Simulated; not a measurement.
## ZrS3 (layers cut from the bulk crystal): G0W0 under other settings

A base run on ZrS3 (layers cut from the bulk crystal), then changed inputs.

Method: G0W0 on PBE, plane waves, PAW; PAW set soft_1.

In doubt: GW ran without a cut-off Coulomb interaction for the vacuum (step 4), so the values of those runs are not to be relied on.

**1. Starting point**

The cell holds 8 atoms: 6 S and 2 Zr. Cell: a = 5.109 Å, b = 3.612 Å, c = 35.000 Å, α = 90.0°, β = 90.0°, γ = 90.0°. It derives from ZrS3. Vacuum lies along c.

The structure was relaxed with PBE-D3(BJ). The runs that relaxed it are not among those shown. The Coulomb interaction is cut off across the vacuum.

**2. The base run: 2×4×1 mesh, 205 empty bands, screening to 27 eV, PAW set soft_1 files**

G0W0 replaces the xc potential by the self-energy, built once from these orbitals. Only a window of levels is corrected, while the sums run over the empty bands that the input names. This step takes PAW set soft_1 files.

input.yaml

```yaml
crystal:
  lattice:
    - [5.1089150974, 0.0, 0.0]
    - [0.0, 3.6117255699, 0.0]
    - [0.0, 0.0, 35.0]
  atoms:
    - { symbol: S, position: [0.8797050405, 0.75, 0.4157872515] }
    - { symbol: S, position: [0.4714491674, 0.75, 0.4158064238] }
    - { symbol: Zr, position: [0.6756376397, 0.25, 0.4605983688] }
    - { symbol: S, position: [0.175629567, 0.25, 0.4859499107] }
    - { symbol: S, position: [0.675641243, 0.75, 0.5140500893] }
    - { symbol: Zr, position: [0.1756331703, 0.75, 0.5394016312] }
    - { symbol: S, position: [0.3798216426, 0.25, 0.5841935762] }
    - { symbol: S, position: [0.9715657695, 0.25, 0.5842127485] }
  periodic: [true, true, false]
kpoints:
  mp_grid: { grid: [2, 4, 1] }
hamiltonian:
  xc: pbe
  pseudopotentials: { kind: paw, paw: { folder: soft_1 } }
scf:
  occupations: { method: fixed }
gw:
  n_empty_bands: 205
  ecut_chi: 27.0
  qp_bands: [v2, c2]
  qp_kpoints: band_edges
  screening: { model: contour_deformation }
```

On the command line:

```sh
$ dft run input.yaml --threads 4 --pin off --max-ram 17510MiB --backend cpu --events-out ev --progress --plain --runs-dir out
```

Numbers of over 12 decimals in the logs are rounded to 6 here.

What it wrote:

```text
Engine: dft, aarch64-unknown-linux-gnu
Pseudopotentials: kind: paw
Pseudopotential: S, paw, valence charge 6, recommended cutoff 420 eV (normal), soft_1/S.paw
Pseudopotential: Zr, paw, valence charge 12, recommended cutoff 420 eV (normal), soft_1/Zr.paw
Functional definition: PBE
  parameter kappa = 0.804
  parameter beta = 0.066725
  exchange = pbe_x(kappa = kappa, mu = beta*pi^2/3)
  correlation = pbe_c(beta = beta)
Crystal: 8 atoms, lattice volume = 645.820 Å³
Basis set: ecut = 420 eV, 12585 PW (Γ)
Bands: 38, of which v1, the nominal top of the filled ones, is band 30 counted from 1 (29 counted from 0)
Symmetry: 4 space group operations
Space group: P21/m (ITA 11), of the structure as read, at distance tolerance 8.6e-5 Å
k-points: 6 of 8
Non-local potential: S, projectors of the file, l = 0: 2, l = 1: 2, l = 2: 1
Non-local potential: Zr, projectors of the file, l = 0: 3, l = 1: 2, l = 2: 2, l = 3: 1
PAW form: soft (Blöchl's): semilocal exchange-correlation on the pseudo side does not see the compensation charge
PAW one-centre angular grid: S, 110 points (default); XC on 64 Gauss nodes
PAW one-centre angular grid: Zr, 590 points (default); XC on 64 Gauss nodes
Initial density: superposition of atomic densities (neutral atoms: chi_scale 0, normalization atom)
Initial wavefunctions: pseudopotential atomic-orbital guess
Functional: x = pbe(κ = 0.804, μ = 0.219515), c = pbe(β = 0.066725)
SCF iter   1: F=—  HF=-13791.051569 eV  |F-HF|=—  |Δ(HF+E_count)|=         —  Δρ=2.30e-2  dr2=5.08e0  ethr=3.10e-3  ⟨swp⟩=7.5  Hψ=1289  notcnv=0  defer=35
preconditioner: auto → Resta (q_TF=auto, 1.836 Å⁻¹)  ε∞=2.2  [insulator: Δε(μ)=1.434 eV  Ē_g=8.861 eV  n_scr=64 (ndim 8)  ℏωp=9.7 eV  f_vac=0.718  ε∞_Penn≈2.2  vacuum switching on, ρ_ref=5.7e-3 e/Å³]
SCF iter   2: F=—  HF=-13789.721117 eV  |F-HF|=—  |Δ(HF+E_count)|=    1.33e0  Δρ=9.93e-3  dr2=5.15e-1  ethr=3.10e-3  ⟨swp⟩=4.7  Hψ=636  notcnv=0  defer=34
SCF iter   3: F=—  HF=-13789.653933 eV  |F-HF|=—  |Δ(HF+E_count)|=   6.72e-2  Δρ=4.35e-3  dr2=1.15e-1  ethr=8.58e-4  ⟨swp⟩=3.3  Hψ=374  notcnv=0  defer=36
SCF iter   4: F=—  HF=-13789.656912 eV  |F-HF|=—  |Δ(HF+E_count)|=   2.98e-3  Δρ=1.35e-3  dr2=4.35e-2  ethr=1.91e-4  ⟨swp⟩=3.8  Hψ=444  notcnv=0  defer=36
SCF iter   5: F=—  HF=-13789.652730 eV  |F-HF|=—  |Δ(HF+E_count)|=   4.18e-3  Δρ=6.68e-4  dr2=7.04e-3  ethr=7.24e-5  ⟨swp⟩=4.2  Hψ=431  notcnv=0  defer=36
SCF iter   6: F=—  HF=-13789.652267 eV  |F-HF|=—  |Δ(HF+E_count)|=   4.63e-4  Δρ=2.12e-4  dr2=4.14e-4  ethr=1.17e-5  ⟨swp⟩=3.3  Hψ=353  notcnv=0  defer=36
SCF iter   7: F=—  HF=-13789.652398 eV  |F-HF|=—  |Δ(HF+E_count)|=   1.32e-4  Δρ=4.95e-5  dr2=1.30e-5  ethr=6.90e-7  ⟨swp⟩=3.2  Hψ=461  notcnv=0  defer=36
[...]
E_hartree    = 55878.578787
  E_xc         = -845.598425
  E_vxc        = -865.342838  (∫ρ·V_xc dr)
  E_paw        = -9578.106856  (= ΣΔE_a)
  E_vpaw       = -245.687134  (= ΣTr[D̂ρ^β])
  E_aug_tail   = -0.000048  (compensation charges beyond the density's cutoff)
  E_ewald      = 52501.979258
  E_smearing   = -0.000000  (= −TS)
  E_closure    = 0.000000  (closes the sum)
  Σ components = -13789.652408   (vs F -13789.652408, Δ=0.00e0)
--- Band table (eV; the first three rows and the last of 6) ---
  k-point 0: bands = [... 26 lower, -6.3048, -6.2472, -6.0628, -6.0392, -4.8596, -4.3354, -2.4780, -2.4623, ... 4 higher]
  k-point 1: bands = [... 26 lower, -7.0022, -6.9069, -6.5277, -6.5148, -3.6412, -3.2861, -2.3330, -2.2631, ... 4 higher]
  k-point 2: bands = [... 26 lower, -7.5837, -7.5837, -6.7151, -6.7151, -2.5937, -2.5937, -2.3571, -2.3571, ... 4 higher]
  k-point 5: bands = [... 26 lower, -7.4802, -7.4802, -6.9183, -6.9183, -4.1908, -4.1908, -2.6872, -2.6872, ... 4 higher]
--- G₀W₀: contour deformation, 6 samples at zero and on the imaginary axis and 1 off it, 8 q-points, 205 empty bands' worth ---
  eigenvalues of the whole cell's RPA ε∞ on this k-mesh (on a slab, of 1 + 4πα/V) = 1.2062, 3.1573, 3.5756; static W/v taken at q = 0 is 0.471431
  bands read: the sum over 235 bands ends inside a degenerate multiplet in 2 slots, whose members it reads at an even weight; the widest, k=2: bands 235 to 236 (counted from 1) at 1/2 each
  gw.qp_kpoints: band_edges: 3 of 6 stored k-points solved, in 1 pass; an edge of the gap read off the rows below is read off those points alone
    valence top: of the k-points left out ik 2 came nearest to being solved in a further pass, in band 30 (counted from 1, as in the quasiparticle table): it holds the edge there only if its correction is more favourable than any solved in that band by at least 0.676 eV; those differ by 0.207 eV
    conduction bottom: of the k-points left out ik 4 came nearest to being solved in a further pass, in band 31 (counted from 1, as in the quasiparticle table): it holds the edge there only if its correction is more favourable than any solved in that band by at least 0.567 eV; those differ by 0.197 eV
    ik  band        ε_KS         Σx   Σc(E_QP)       V_xc       Z   E_QP_lin       E_QP  E_QP is
     0    29     -6.0628   -18.4841     2.5341   -16.0570  0.7542    -5.9561    -5.9558  root
     0    30     -6.0392   -18.2705     2.3242   -16.0562  0.7517    -5.9296    -5.9293  root
     0    31     -4.8596    -9.2654    -3.8970   -14.2100  0.7607    -3.7524    -3.8120  root
     0    32     -4.3354    -9.7504    -4.2281   -15.1145  0.7518    -3.1054    -3.1994  root
     1    29     -6.5277   -17.9025     2.4821   -15.3582  0.7356    -6.5899    -6.5897  root
     1    30     -6.5148   -18.1606     2.7469   -15.3161  0.7406    -6.6126    -6.6124  root
     1    31     -3.6412    -9.9897    -4.3822   -15.6164  0.7467    -2.3391    -2.3965  root
     1    32     -3.2861   -10.2756    -4.4434   -15.9572  0.7379    -1.9911    -2.0479  root
     3    29     -6.1376   -18.1506     2.3495   -15.8661  0.7495    -6.0727    -6.0726  root
     3    30     -6.1373   -18.1505     2.3494   -15.8660  0.7495    -6.0724    -6.0723  root
     3    31     -4.4950    -9.6819    -3.8404   -14.6286  0.7511    -3.3118    -3.3887  root
     3    32     -4.4944    -9.6822    -3.8411   -14.6294  0.7511    -3.3114    -3.3882  root
[key lines of the parts left out:]
SCF converged after 9 iterations
Free energy (F): -13789.652408 eV
Fermi energy:    -6.039157 eV
```

The job ended after 39 s (4 threads of Arm Neoverse V2, shared host; peak memory 2 GiB; 2.5 min of CPU time).

Reading the cycles: dr2 is the Hartree energy of the density residual (eV), the measure of convergence; HF is the Harris–Foulkes estimate of the energy, which meets the free energy F at convergence.

This step gave:

| Property | Result |
| --- | --- |
| bands summed | 235 |
| plane waves in the screening matrix | 219 |
| q-points in the mesh | 8 |
| G0W0 gap on the mesh | 2.117 eV |
| k of the valence top | 0, 0, 0 |
| k of the conduction bottom | 0, 0, 0 |
| starting gap on the mesh | 1.180 eV |
| Z at the valence top | 0.7517 |
| Z at the conduction bottom | 0.7607 |
| least direct G0W0 gap on the computed points | 2.117 eV |

The gap on the mesh goes from 1.18 eV to 2.12 eV, a correction of +0.94 eV. Between the two edge states, bare exchange in place of the xc potential would open the gap by 7.16 eV, and correlation takes back 6.22 eV.

**3. Variant: taller cell**

The cell differs from the one that the last finished run ended in (c 35.000 → 47.000 Å).

input.yaml

```yaml
crystal:
  lattice:
    - [5.1089150974, 0.0, 0.0]
    - [0.0, 3.6117255699, 0.0]
    - [0.0, 0.0, 47.0]
  atoms:
    - { symbol: S, position: [0.8797050405, 0.75, 0.4372883788] }
    - { symbol: S, position: [0.4714491674, 0.75, 0.437302656] }
    - { symbol: Zr, position: [0.6756376397, 0.25, 0.4706583597] }
    - { symbol: S, position: [0.175629567, 0.25, 0.4895371676] }
    - { symbol: S, position: [0.675641243, 0.75, 0.5104628324] }
    - { symbol: Zr, position: [0.1756331703, 0.75, 0.5293416403] }
    - { symbol: S, position: [0.3798216426, 0.25, 0.562697344] }
    - { symbol: S, position: [0.9715657695, 0.25, 0.5627116212] }
  periodic: [true, true, false]
kpoints:
  mp_grid: { grid: [2, 4, 1] }
hamiltonian:
  xc: pbe
  pseudopotentials: { kind: paw, paw: { folder: soft_1 } }
scf:
  occupations: { method: fixed }
gw:
  n_empty_bands: 276
  ecut_chi: 27.0
  qp_bands: [v2, c2]
  qp_kpoints: band_edges
  screening: { model: contour_deformation }
```

What it wrote:

```text
[...]
Crystal: 8 atoms, lattice volume = 867.244 Å³
Basis set: ecut = 420 eV, 16909 PW (Γ)
Bands: 38, of which v1, the nominal top of the filled ones, is band 30 counted from 1 (29 counted from 0)
Symmetry: 4 space group operations
[...]
k-points: 6 of 8
[...]
SCF iter   1: F=—  HF=-13791.053435 eV  |F-HF|=—  |Δ(HF+E_count)|=         —  Δρ=1.98e-2  dr2=5.08e0  ethr=3.10e-3  ⟨swp⟩=7.2  Hψ=1247  notcnv=0  defer=35
[...]
SCF iter  10: F=-13789.652384 eV  HF=-13789.652384 eV  |F-HF|=7.23e-9  |Δ(HF+E_count)|=   7.44e-9  Δρ=1.74e-6  dr2=2.56e-8  ethr=1.67e-10  ⟨swp⟩=20.0  Hψ=1415  notcnv=0
SCF 1 converged in 10 iterations: F = -13789.652384 eV  dr2 = 2.56e-8
[...]
NSCF: frozen V_eff on 6 k-points
G₀W₀ screening: q 1/6
[... further progress lines ...]
SCF converged after 10 iterations
Free energy (F): -13789.652384 eV
[...]
Internal energy: -13789.652384 eV  (E = F + TS)
E sigma→0 (E₀):  -13789.652384 eV
Fermi energy:    -6.038992 eV
[...]
--- Band table (eV; the first three rows and the last of 6) ---
  k-point 0: bands = [... 26 lower, -6.3047, -6.2471, -6.0627, -6.0390, -4.8595, -4.3352, -2.4778, -2.4621, ... 4 higher]
  k-point 1: bands = [... 26 lower, -7.0021, -6.9068, -6.5276, -6.5147, -3.6410, -3.2860, -2.3328, -2.2629, ... 4 higher]
  k-point 2: bands = [... 26 lower, -7.5836, -7.5836, -6.7150, -6.7150, -2.5936, -2.5936, -2.3569, -2.3569, ... 4 higher]
  k-point 5: bands = [... 26 lower, -7.4801, -7.4801, -6.9182, -6.9182, -4.1908, -4.1908, -2.6870, -2.6870, ... 4 higher]
[...]
0    29     -6.0627   -18.4841     2.5300   -16.0570  0.7542    -5.9601    -5.9598  root
     0    30     -6.0390   -18.2705     2.3196   -16.0562  0.7517    -5.9340    -5.9337  root
     0    31     -4.8595    -9.2653    -3.9013   -14.2100  0.7606    -3.7578    -3.8162  root
     0    32     -4.3352    -9.7504    -4.2312   -15.1145  0.7518    -3.1102    -3.2022  root
     1    29     -6.5276   -17.9025     2.4771   -15.3582  0.7356    -6.5949    -6.5947  root
     1    30     -6.5147   -18.1606     2.7426   -15.3161  0.7406    -6.6169    -6.6166  root
     1    31     -3.6410    -9.9896    -4.3898   -15.6164  0.7467    -2.3462    -2.4041  root
     1    32     -3.2860   -10.2755    -4.4494   -15.9572  0.7379    -1.9962    -2.0537  root
     3    29     -6.1375   -18.1506     2.3447   -15.8661  0.7494    -6.0775    -6.0773  root
     3    30     -6.1372   -18.1505     2.3447   -15.8660  0.7495    -6.0771    -6.0769  root
     3    31     -4.4949    -9.6819    -3.8450   -14.6285  0.7510    -3.3182    -3.3932  root
     3    32     -4.4943    -9.6822    -3.8454   -14.6293  0.7510    -3.3176    -3.3926  root
```

The job ended after 88 s (4 threads; peak memory 3.2 GiB; 5.7 min of CPU time).

The G0W0 gap on the mesh is 2.117 eV.

Against the base:

```tsv
setting	base	variant
empty bands	205	276
cell height (Å)	35.0	47.0
```

```tsv
quantity	variant	base
starting gap on the mesh	1.179	1.180
G0W0 gap on the mesh	2.117	2.117
least direct G0W0 gap on the computed points	2.117	2.117
Z at the valence top	0.752	0.752
Z at the conduction bottom	0.761	0.761
```

**4. Variant: repeated sheets, Coulomb interaction not cut**

The cell differs from the one that the last finished run ended in (c 47.000 → 17.900 Å).

input.yaml

```yaml
crystal:
  lattice:
    - [5.1089150974, 0.0, 0.0]
    - [0.0, 3.6117255699, 0.0]
    - [0.0, 0.0, 17.9]
  atoms:
    - { symbol: S, position: [0.8797050405, 0.75, 0.3353382012] }
    - { symbol: S, position: [0.4714491674, 0.75, 0.3353756889] }
    - { symbol: Zr, position: [0.6756376397, 0.25, 0.4229577044] }
    - { symbol: S, position: [0.175629567, 0.25, 0.4725277584] }
    - { symbol: S, position: [0.675641243, 0.75, 0.5274722416] }
    - { symbol: Zr, position: [0.1756331703, 0.75, 0.5770422956] }
    - { symbol: S, position: [0.3798216426, 0.25, 0.6646243111] }
    - { symbol: S, position: [0.9715657695, 0.25, 0.6646617988] }
  periodic: [true, true, true]
kpoints:
  mp_grid: { grid: [2, 4, 1] }
hamiltonian:
  xc: pbe
  pseudopotentials: { kind: paw, paw: { folder: soft_1 } }
scf:
  occupations: { method: fixed }
gw:
  n_empty_bands: 105
  ecut_chi: 27.0
  qp_bands: [v2, c2]
  qp_kpoints: band_edges
  screening: { model: contour_deformation }
```

What it wrote:

```text
[...]
Crystal: 8 atoms, lattice volume = 330.291 Å³
Basis set: ecut = 420 eV, 6447 PW (Γ)
Bands: 38, of which v1, the nominal top of the filled ones, is band 30 counted from 1 (29 counted from 0)
Symmetry: 4 space group operations
[...]
k-points: 6 of 8
[...]
SCF iter   1: F=—  HF=-13791.060825 eV  |F-HF|=—  |Δ(HF+E_count)|=         —  Δρ=3.23e-2  dr2=5.11e0  ethr=3.10e-3  ⟨swp⟩=5.3  Hψ=1064  notcnv=0  defer=30
[...]
SCF iter   9: F=-13789.652310 eV  HF=-13789.652310 eV  |F-HF|=2.40e-8  |Δ(HF+E_count)|=   2.81e-7  Δρ=2.55e-6  dr2=3.76e-8  ethr=1.67e-10  ⟨swp⟩=14.7  Hψ=1091  notcnv=0
SCF 1 converged in 9 iterations: F = -13789.652310 eV  dr2 = 3.76e-8
[...]
G₀W₀ screening: q 1/6
[... further progress lines ...]
[...]
SCF converged after 9 iterations
Free energy (F): -13789.652310 eV
[...]
Internal energy: -13789.652310 eV  (E = F + TS)
E sigma→0 (E₀):  -13789.652310 eV
Fermi energy:    0.713115 eV
[...]
--- Band table (eV; the first three rows and the last of 6) ---
  k-point 0: bands = [... 26 lower, 0.4474, 0.5050, 0.6894, 0.7131, 1.8926, 2.4169, 4.2743, 4.2900, ... 4 higher]
  k-point 1: bands = [... 26 lower, -0.2500, -0.1547, 0.2245, 0.2374, 3.1111, 3.4661, 4.4193, 4.4893, ... 4 higher]
  k-point 2: bands = [... 26 lower, -0.8314, -0.8314, 0.0371, 0.0371, 4.1586, 4.1586, 4.3952, 4.3952, ... 4 higher]
  k-point 5: bands = [... 26 lower, -0.7279, -0.7279, -0.1660, -0.1660, 2.5613, 2.5613, 4.0651, 4.0651, ... 4 higher]
[...]
`?` marks the rows in doubt; gw_qp.tsv's column doubts and the gw_qp event give each row's grounds
[...]
0    29      0.6894   -18.5512     2.6939   -16.0570  0.7563     0.8883     0.8892  root
     0    30      0.7131   -18.3045     2.4781   -16.0562  0.7539     0.9417     0.9429  root
     0    31      1.8926    -9.2109    -3.8770   -14.2103  0.7634     3.0955     3.0150  root
     0    32      2.4169    -9.6936    -4.1441   -15.1137  0.7544     3.7468     3.6929  root
     1    29      0.2245   -17.9673     2.6330   -15.3582  0.7373     0.2484     0.2485  root
     1    30      0.2374   -18.2128     2.8920   -15.3161  0.7425     0.2328     0.2328  root
     1    31      3.1111    -9.9399    -4.3327   -15.6170  0.7491     4.5148     4.4555  root
     1    32      3.4661   -10.2131    -4.4007   -15.9560  0.7402     4.8658     4.8083  root
     3    29      0.6146   -18.2327     2.5143   -15.8661  0.7515     0.7617     0.7622  root
     3    30      0.6149   -18.2327     2.5147   -15.8660  0.7515     0.7625     0.7630  root
     3    31      2.2572    -9.6167    -3.8506   -14.6285  0.7534     3.5182     3.4184  root ?
     3    32      2.2579    -9.6170    -3.8509   -14.6294  0.7534     3.5192     3.4193  root ?
```

Wall time 12 s (4 threads); peak memory 0.82 GiB.

Against the base:

```tsv
setting	base	variant
empty bands	205	105
cell height (Å)	35.0	17.9
Coulomb cut-off	across the vacuum	none
```

```tsv
quantity	variant	base
starting gap on the mesh	1.180	1.180
G0W0 gap on the mesh	2.072	2.117
least direct G0W0 gap on the computed points	2.072	2.117
Z at the valence top	0.754	0.752
Z at the conduction bottom	0.763	0.761
```

**5. What came out**

| Item | Value |
| --- | --- |
| base | 2.12 eV, 39 s |
| taller cell | 2.12 eV, 88 s |
| repeated sheets, Coulomb interaction not cut | 2.07 eV, 12 s |

In words: Taller cell: the gap moves by +0.0002 eV and the time by a factor of 2.2. The variant differs from the base in empty bands and cell height together, so the change can't be laid to one of them. Repeated sheets, Coulomb interaction not cut: the gap moves by −0.05 eV and the time by a factor of 0.31; such settings are too crude to quote. The variant differs from the base in empty bands, cell height and Coulomb cut-off together, so the change can't be laid to one of them. All runs here use a coarse mesh and modest cutoffs; they test settings and are not final values. Mesh or cutoff lie under what a gap needs, so these runs test behaviour and cost; their gaps are not to be quoted. The mesh in the plane is coarse for a sheet; gap and any exciton binding can still move on denser ones. The many-body steps are scalar-relativistic: spin-orbit coupling is not in them.

[Paths, hosts, dates, memory and timing lines, banners, echoed tables and standing remarks are left out of the program output.]

[Logs are printed without paths, hosts, clocks, repeated set-up lines and the standing remarks that a program may print on its own settings, such as how far it seeks lower states.]

[Runs of the session that timed out or met a known fault of the program may be left out.]

[Cells called generated may have been cut or substituted from an entry of the Crystallography Open Database or the Materials Project.]

[Hosts, paths, dates, database ids (printed as entryN), source tags and the programs' standing remarks are cut or masked in the printed files.]
